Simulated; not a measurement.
## Quasiparticle gap of Selenium (P3_121, 3 atoms a cell)

How far does one-shot GW move the PBE gap of Selenium (P3_121, 3 atoms a cell)?

Calculated with an electronic-structure code; PBE, then G0W0 on it, plane waves, PAW.

**The experiments to reproduce.**

- Gap 1.68 eV: quasiparticle gap from dI/dV; STS; 78 K; film (ultrathin trigonal Se film on Te film) (“Selenium / Tellurium Two-Dimensional Structures: from Isovalent Se Dopants in Te to Atomically Thin Se Films”, 2023, arxiv:2307.02723).

- Gap 1.95 ± 0.04 eV: optical gap from Tauc plot, consistent with EQE derivative; UV-vis absorption; film (evaporated film annealed at 200 C for 2 min) (“Ultrathin high band gap solar cells with improved efficiencies from the world’s oldest photovoltaic material”, 2017, pmc:5613033).

### 1. Set-up

It takes space group P3_121 (No. 152, trigonal). Conventional cell: a = 4.366 Å, b = 4.366 Å, c = 4.954 Å, α = 90.00°, β = 90.00°, γ = 120.00°. Nearest to Se lie 2 Se at 2.37 Å.

Coordinates:

```cif
data_structure
_symmetry_space_group_name_H-M 'P3_121'
_symmetry_Int_Tables_number 152
_cell_length_a 4.3662
_cell_length_b 4.3662
_cell_length_c 4.9536
_cell_angle_alpha 90.000
_cell_angle_beta 90.000
_cell_angle_gamma 120.000
_cell_volume 81.78
loop_
_atom_site_label
_atom_site_type_symbol
_atom_site_symmetry_multiplicity
_atom_site_Wyckoff_symbol
_atom_site_fract_x
_atom_site_fract_y
_atom_site_fract_z
_atom_site_occupancy
Se1 Se 3 a 0.22540 0.00000 0.33333 1
```

The cell and positions come from the Crystallography Open Database and are kept as given unless a step says otherwise.

### 2. Bands along the symmetry lines

Levels along a band path and on the mesh show where this functional puts the band edges.

This step: DFT, PBE, plane waves, PAW; PAW set soft_1.

File input.yaml:

```yaml
crystal:
  lattice:
    - [4.3662, 0.0, 0.0]
    - [-2.1831, 3.781240118, 0.0]
    - [0.0, 0.0, 4.9536]
  atoms:
    - { symbol: Se, position: [0.2254, 0.0, 0.3333333333] }
    - { symbol: Se, position: [0.0, 0.2254, 0.6666666667] }
    - { symbol: Se, position: [0.7746, 0.7746, 0.0] }
kpoints:
  mp_grid: { grid: [6, 6, 6] }
  band_path:
    path:
      - [[0.0, 0.0, 0.0], [0.5, 0.0, 0.0], [0.33333333, 0.33333333, 0.0], [0.0, 0.0, 0.0], [0.0, 0.0, 0.5], [0.5, 0.0, 0.5], [0.33333333, 0.33333333, 0.5], [0.0, 0.0, 0.5]]
      - [[0.5, 0.0, 0.5], [0.5, 0.0, 0.0]]
      - [[0.33333333, 0.33333333, 0.5], [0.33333333, 0.33333333, 0.0]]
    npoints: 10
hamiltonian:
  xc: pbe
  pseudopotentials: { kind: paw, paw: { folder: soft_1 } }
scf:
  occupations: { method: fermi_dirac, width: 0.02 }
  n_extra_bands: 5
output:
  eigenvalues: true
  forces: true
  stress: true
  write_density: true
  write_potential: true
  elf: true
  volumetric_format: npy
```

Command:

```
dft run input.yaml --threads 3 --pin off --max-ram 92160MiB --backend cuda --events-out ev --progress --plain --runs-dir out --devices 1 --max-vram 13GiB
```

Numbers of over 12 decimals in the logs are rounded to 6 here.

What it wrote:

```text
scf.n_extra_bands = 5 over 24 filled bands (N_el = 48.0): the run solves 29 bands
GPUs: using 1 of 1 available (devices: 1).
Engine: dft, x86_64-unknown-linux-gnu
Pseudopotentials: kind: paw
Pseudopotential: Se, paw, valence charge 16, recommended cutoff 420 eV (normal), soft_1/Se.paw
Functional definition: PBE
  parameter kappa = 0.804
  parameter beta = 0.066725
  exchange = pbe_x(kappa = kappa, mu = beta*pi^2/3)
  correlation = pbe_c(beta = beta)
device memory: the entry about to start is reckoned to put 2.0 GiB on a device that reports 27.3 GiB free (of which the cap on the GPU budget leaves the run 13.0 GiB)
GPU FFT provider: cuFFT
GPU libraries: cuBLAS 13.8.2, cuFFT 12.4.0, cuSOLVER 12.3.4
Crystal: 3 atoms, lattice volume = 81.782 Å³
Basis set: ecut = 420 eV, 1583 PW (Γ), exchange–correlation on 60×60×72 points (8 copies of the dense FFT grid, shifted against one another)
Bands: 29, of which v1, the nominal top of the filled ones, is band 24 counted from 1 (23 counted from 0)
Symmetry: 6 space group operations
Space group: P3121 (ITA 152), of the structure as read, at distance tolerance 4.3e-5 Å
k-points: 34 of 216 (time reversal used)
Non-local potential: Se, projectors of the file, l = 0: 2, l = 1: 2, l = 2: 3, l = 3: 1
PAW form: soft (Blöchl's): semilocal exchange-correlation on the pseudo side does not see the compensation charge
PAW one-centre angular grid: Se, 590 points (default); XC on 64 Gauss nodes
Initial density: superposition of atomic densities (chi_scale 0.1, normalization cell)
Initial wavefunctions: pseudopotential atomic-orbital guess
GPU buffer pool allocated for 32400 grid points (all kernels)
GPU transforms: local potential and band sums: pruned to the plane-wave sphere, on 30×30×36
Functional: x = pbe(κ = 0.804, μ = 0.219515), c = pbe(β = 0.066725)
SCF iter   1: F=—  HF=-16407.299481 eV  |F-HF|=—  |Δ(HF+E_count)|=         —  Δρ=2.79e-2  dr2=3.91e-1  ethr=3.10e-3  ⟨swp⟩=6.4  Hψ=4056  notcnv=0
preconditioner: auto → Resta (q_TF=auto, 2.496 Å⁻¹)  ε∞=3.8  [insulator: Δε(μ)=1.127 eV  Ē_g=10.458 eV  σ=0.020 eV  W_gap=1.00  n_scr=20 (ndim 8)  ℏωp=17.4 eV  f_vac=0.063  D(μ)=0.00/eV (n_scr^D=0)  ε∞_Penn≈3.8]
SCF iter   2: F=—  HF=-16407.242950 eV  |F-HF|=—  |Δ(HF+E_count)|=   5.65e-2  Δρ=1.54e-2  dr2=1.23e-1  ethr=8.15e-4  ⟨swp⟩=2.0  Hψ=1405  notcnv=0  defer=14
SCF iter   3: F=—  HF=-16407.227597 eV  |F-HF|=—  |Δ(HF+E_count)|=   1.54e-2  Δρ=1.56e-3  dr2=1.71e-3  ethr=2.55e-4  ⟨swp⟩=2.3  Hψ=1303  notcnv=0  defer=17
SCF iter   4: F=—  HF=-16407.228540 eV  |F-HF|=—  |Δ(HF+E_count)|=   9.43e-4  Δρ=6.19e-4  dr2=2.27e-4  ethr=3.56e-6  ⟨swp⟩=2.0  Hψ=1938  notcnv=0  defer=17
SCF iter   5: F=—  HF=-16407.228689 eV  |F-HF|=—  |Δ(HF+E_count)|=   1.49e-4  Δρ=2.12e-4  dr2=4.02e-5  ethr=4.72e-7  ⟨swp⟩=2.0  Hψ=1854  notcnv=0  defer=17
SCF iter   6: F=—  HF=-16407.228764 eV  |F-HF|=—  |Δ(HF+E_count)|=   7.49e-5  Δρ=5.62e-5  dr2=2.51e-6  ethr=8.37e-8  ⟨swp⟩=2.0  Hψ=1275  notcnv=0  defer=17
SCF iter   7: F=-16407.228769 eV  HF=-16407.228769 eV  |F-HF|=8.96e-8  |Δ(HF+E_count)|=   5.49e-6  Δρ=1.15e-5  dr2=7.70e-8  ethr=2.08e-10  ⟨swp⟩=12.1  Hψ=8823  notcnv=0
SCF 1 converged in 7 iterations: F = -16407.228769 eV  dr2 = 7.70e-8
  greatest PAW one-centre occupation: 1.000 electrons in one spin orbital (limit 2), on the Se atom at site 1 (counted from 0), in its partial waves of l = 2
device memory: the entry about to start is reckoned to put 2.8 GiB on a device that reports 29.5 GiB free (of which the cap on the GPU budget leaves the run 13.0 GiB)
NSCF: frozen V_eff on 93 k-points, pencils in batches of 32, up to order 128
SCF converged after 7 iterations
Free energy (F): -16407.228769 eV
Harris-Foulkes:  -16407.228769 eV  (|F-HF|=8.96e-8)
Internal energy: -16407.228769 eV  (E = F + TS)
E sigma→0 (E₀):  -16407.228769 eV
Fermi energy:    7.042513 eV
--- Per-component energies (eV) ---
  E_band       = -1244.112438
  E_kinetic    = 329.271401
  E_local      = -8421.293026  (includes V_loc(G=0)·N_el)
  E_nonlocal   = -1060.724046
  E_hartree    = 4372.027495
  E_xc         = -253.942025
  E_vxc        = -269.210849  (∫ρ·V_xc dr)
  E_paw        = -6390.992800  (= ΣΔE_a)
  E_vpaw       = -566.211235  (= ΣTr[D̂ρ^β])
  E_aug_tail   = -0.001113  (compensation charges beyond the density's cutoff)
  E_ewald      = -4981.574654
  E_smearing   = -0.000000  (= −TS)
  E_closure    = 0.000000  (closes the sum)
  Σ components = -16407.228769   (vs F -16407.228769, Δ=0.00e0)
--- Forces (eV/Å), atoms counted from 1 ---
  atom   1  Se     0.40037394    -0.00000000     0.00000000
  atom   2  Se    -0.20018697     0.34673400    -0.00000000
  atom   3  Se    -0.20018697    -0.34673400    -0.00000000
  max |Σ_I F_I| component: 1.39e-16 eV/Å
--- Stress (GPa, compression-positive) ---
        2.193178       0.000000      -0.000000
        0.000000       2.193178       0.000000
       -0.000000       0.000000       3.942512
  P = ⅓ Tr σ = 2.7763 GPa (27.763 kbar)
--- Band table (eV; the first three rows and the last of 34) ---
  k-point 0: bands = [... 20 lower, 2.7573, 4.4706, 4.4706, 6.1041, 8.4023, 8.4023, 8.6786, 12.6861, ... 1 higher]
  k-point 1: bands = [... 20 lower, 2.9264, 4.4884, 4.7325, 5.9002, 8.1793, 8.1964, 8.4302, 13.3239, ... 1 higher]
  k-point 2: bands = [... 20 lower, 3.0892, 4.6725, 5.1613, 5.4261, 7.8001, 7.9124, 8.0043, 13.0129, ... 1 higher]
  k-point 33: bands = [... 20 lower, 1.5635, 5.5290, 6.2983, 6.2983, 7.5496, 9.2293, 9.2293, 13.1806, ... 1 higher]
```

Elapsed: 8.1 s, on 1 × NVIDIA H100 80GB HBM3 (shared by 6 runs) with 3 threads of AMD EPYC 7R13 (Zen 3), shared host; peak memory 0.96 GiB; 5.5 s of CPU time.

This step gave:

* pressure: 2.776 GPa
* filled bands: 24
* gap: 1.022 eV
* valence top at: L
* conduction bottom at: H
* least direct gap: 1.211 eV

Over mesh and path the gap is 1.022 eV, from k = (0.500, 0.000, 0.500) to k = (0.333, 0.333, 0.500). The least direct gap found is 1.211 eV, at k = (0.350, 0.300, 0.500).

The electronic bands at the labelled points (eV, zero at the top of the highest nominally filled band):

```
    point  band 21  band 22  band 23  band 24  band 25  band 26  band 27  band 28
        Γ    -3.77    -2.06    -2.06    -0.42     1.87     1.87     2.15     6.16
  halfway    -3.61    -2.06    -1.66    -0.81     1.87     1.99     2.78     5.95
        M    -3.46    -2.91    -1.79    -1.01     1.92     2.31     4.10     5.27
  halfway    -3.23    -2.88    -2.12    -1.37     2.32     2.85     3.88     5.68
        K    -2.84    -2.84    -2.71    -1.65     3.05     3.05     3.71     5.88
  halfway    -3.45    -2.20    -1.71    -1.03     2.09     2.23     2.85     5.80
        Γ    -3.77    -2.06    -2.06    -0.42     1.87     1.87     2.15     6.16
  halfway    -3.51    -1.96    -1.58    -0.85     1.44     1.52     1.69     6.74
        A    -3.40    -1.56    -1.56    -1.14     1.20     1.20     1.27     6.27
  halfway    -3.89    -1.73    -1.30    -1.00     1.61     1.96     2.54     6.46
        L    -4.26    -1.94    -1.39     0.00     1.64     2.70     2.95     6.26
  halfway    -4.64    -1.20    -1.17    -0.02     1.41     2.66     2.85     6.37
        H    -4.96    -1.00    -0.23    -0.23     1.02     2.70     2.70     6.65
  halfway    -4.14    -1.35    -1.17    -1.11     1.49     2.25     2.70     6.32
        A    -3.40    -1.56    -1.56    -1.14     1.20     1.20     1.27     6.27
jump to L    -4.26    -1.94    -1.39     0.00     1.64     2.70     2.95     6.26
  halfway    -3.72    -2.01    -1.83    -0.78     1.85     2.58     3.51     6.06
        M    -3.46    -2.91    -1.79    -1.01     1.92     2.31     4.10     5.27
jump to H    -4.96    -1.00    -0.23    -0.23     1.02     2.70     2.70     6.65
  halfway    -3.85    -2.42    -1.42    -0.59     2.23     3.13     3.16     6.76
        K    -2.84    -2.84    -2.71    -1.65     3.05     3.05     3.71     5.88
```

Valence density in the ac plane at fractional y = 0.000, with atoms of Se within 0.2 Å of it. It is the smooth field of the valence electrons, not physical close to the nuclei.

Ten steps, logarithmic in the rise over the least value, from '0' (0 e/Å³) to '9' (49 e/Å³), each cell a mean:
```
10000000001111
10000000001111
10000000001111
10000000001111
10000000001111
11000000001111
11111000000111
11222100000001
12565210000000
13898310000000
13787310000000
12343210000001
11111100000111
11100000001111
10000000001111
```
Columns run along a (4.4 Å), rows up along c (5.0 Å). Atoms in or near the plane, at fractional coordinates: Se at (0.23, 0.33).

Electrostatic potential energy in the ac plane at fractional y = 0.000, with atoms of Se within 0.2 Å of it. With pseudopotentials it is smooth inside the atoms' cores, unlike the true potential.

Values in eV, 15 rows by 14 columns, each cell a mean:
```
  0   5   9  10  11  11  11  11  10   8   3  -4  -9  -8
  3   7   9  10  11  11  11  11  10   8   5   1  -3  -2
  4   7   9  10  11  11  11  11  10   8   5   2  -1   0
  1   6   9  10  11  11  11  11  10   8   4  -2  -7  -6
 -2   4   8   9  10  10  11  11  10   8   3  -6 -11 -10
 -1   4   7   7   8   9  10  11  10   8   4  -4  -9  -8
  2   2   0  -1   1   5   8  10  10   9   7   3   0   0
  1  -6 -11 -10 -11  -4   4   9  10  10   9   8   6   5
 -4 -12  -3   4  -3 -11  -2   8  10  11  10   9   8   6
 -8 -10   8  11   8  -9  -6   7  10  11  11  10   9   5
 -6 -11   3   9   3 -11  -4   7  10  11  10  10   8   6
 -1 -10 -11  -8 -11  -9   2   8  10  10  10   9   7   6
  3   0  -5  -7  -4   3   7  10  10  10   8   5   3   2
  1   4   5   5   6   8   9  10  10   9   5  -1  -6  -5
 -2   4   8   9   9  10  10  11  10   8   3  -6 -11 -10
```
Columns run along a (4.4 Å; values clipped at the 3rd and 97th percentile), rows up along c (5.0 Å). Atoms in or near the plane, at fractional coordinates: Se at (0.23, 0.33).

(Continued in part 2 of 3.)

[Paths, hosts, dates, memory and timing lines, banners, echoed tables and standing remarks are left out of the program output.]

[Logs are printed without paths, hosts, clocks, repeated set-up lines and the standing remarks that a program may print on its own settings, such as how far it seeks lower states.]

[Runs of the session that timed out or met a known fault of the program may be left out.]

[Cells called generated may have been cut or substituted from an entry of the Crystallography Open Database or the Materials Project.]

[Hosts, paths, dates, database ids (printed as entryN), source tags and the programs' standing remarks are cut or masked in the printed files.]

[Where an RPA ε∞ is given, it is that of the G0W0 mesh and is not shown converged in it. Names of k-points follow the symmetry that the program found, which can be lower than the space group named. Band edges on a path are those of the sampled points; other points can move an edge, and change direct to indirect where valleys lie close.]

[Hybrid gaps are those of their k-mesh and are not shown converged in it.]
